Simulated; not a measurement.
InSbSe3 sheet (P3m1):

```
Sb In Se
1.0
     4.05502    0.00000    0.00000
     2.02751    3.51175    0.00000
     0.00000    0.00000   37.04531
Sb In Se
1 1 3
Direct
  0.33333 0.33333 0.25989
  0.66667 0.66667 0.36061
  0.00000 0.00000 0.31098
  0.66667 0.66667 0.21828
  0.33333 0.33333 0.39638
```

How large are the leading components of χ(2) far below the gap, by density functional theory with PBE, without spin-orbit coupling?

By program:

```
component  unnamed, PBE, with local fields (nm·pm/V)
      xxy                                     178.3
      xxz                                      12.5
      yyy                                     178.3
      yyz                                      12.5
```

Sizes are given without sign. The space group P3m1 has no centre of inversion. A semilocal gap that is too small makes χ(2) too large.

Cells made by substitution are models, which may or may not match a known phase.

Measured cost of the runs behind these results (PBE, InSbSe3, 5 atoms, k-mesh 8×8×1, cutoff 420 eV), all on 4 threads of Intel Xeon Platinum 8175M at 2.50GHz (Skylake/Cascade Lake), shared host:

| run | wall time |
| --- | --- |
| cell relaxation | 28 s |
| SCF and bands | 20 s |
| dielectric response | 17 min |

[Logs are printed without paths, hosts, clocks, repeated set-up lines and the standing remarks that a program may print on its own settings, such as how far it seeks lower states.]
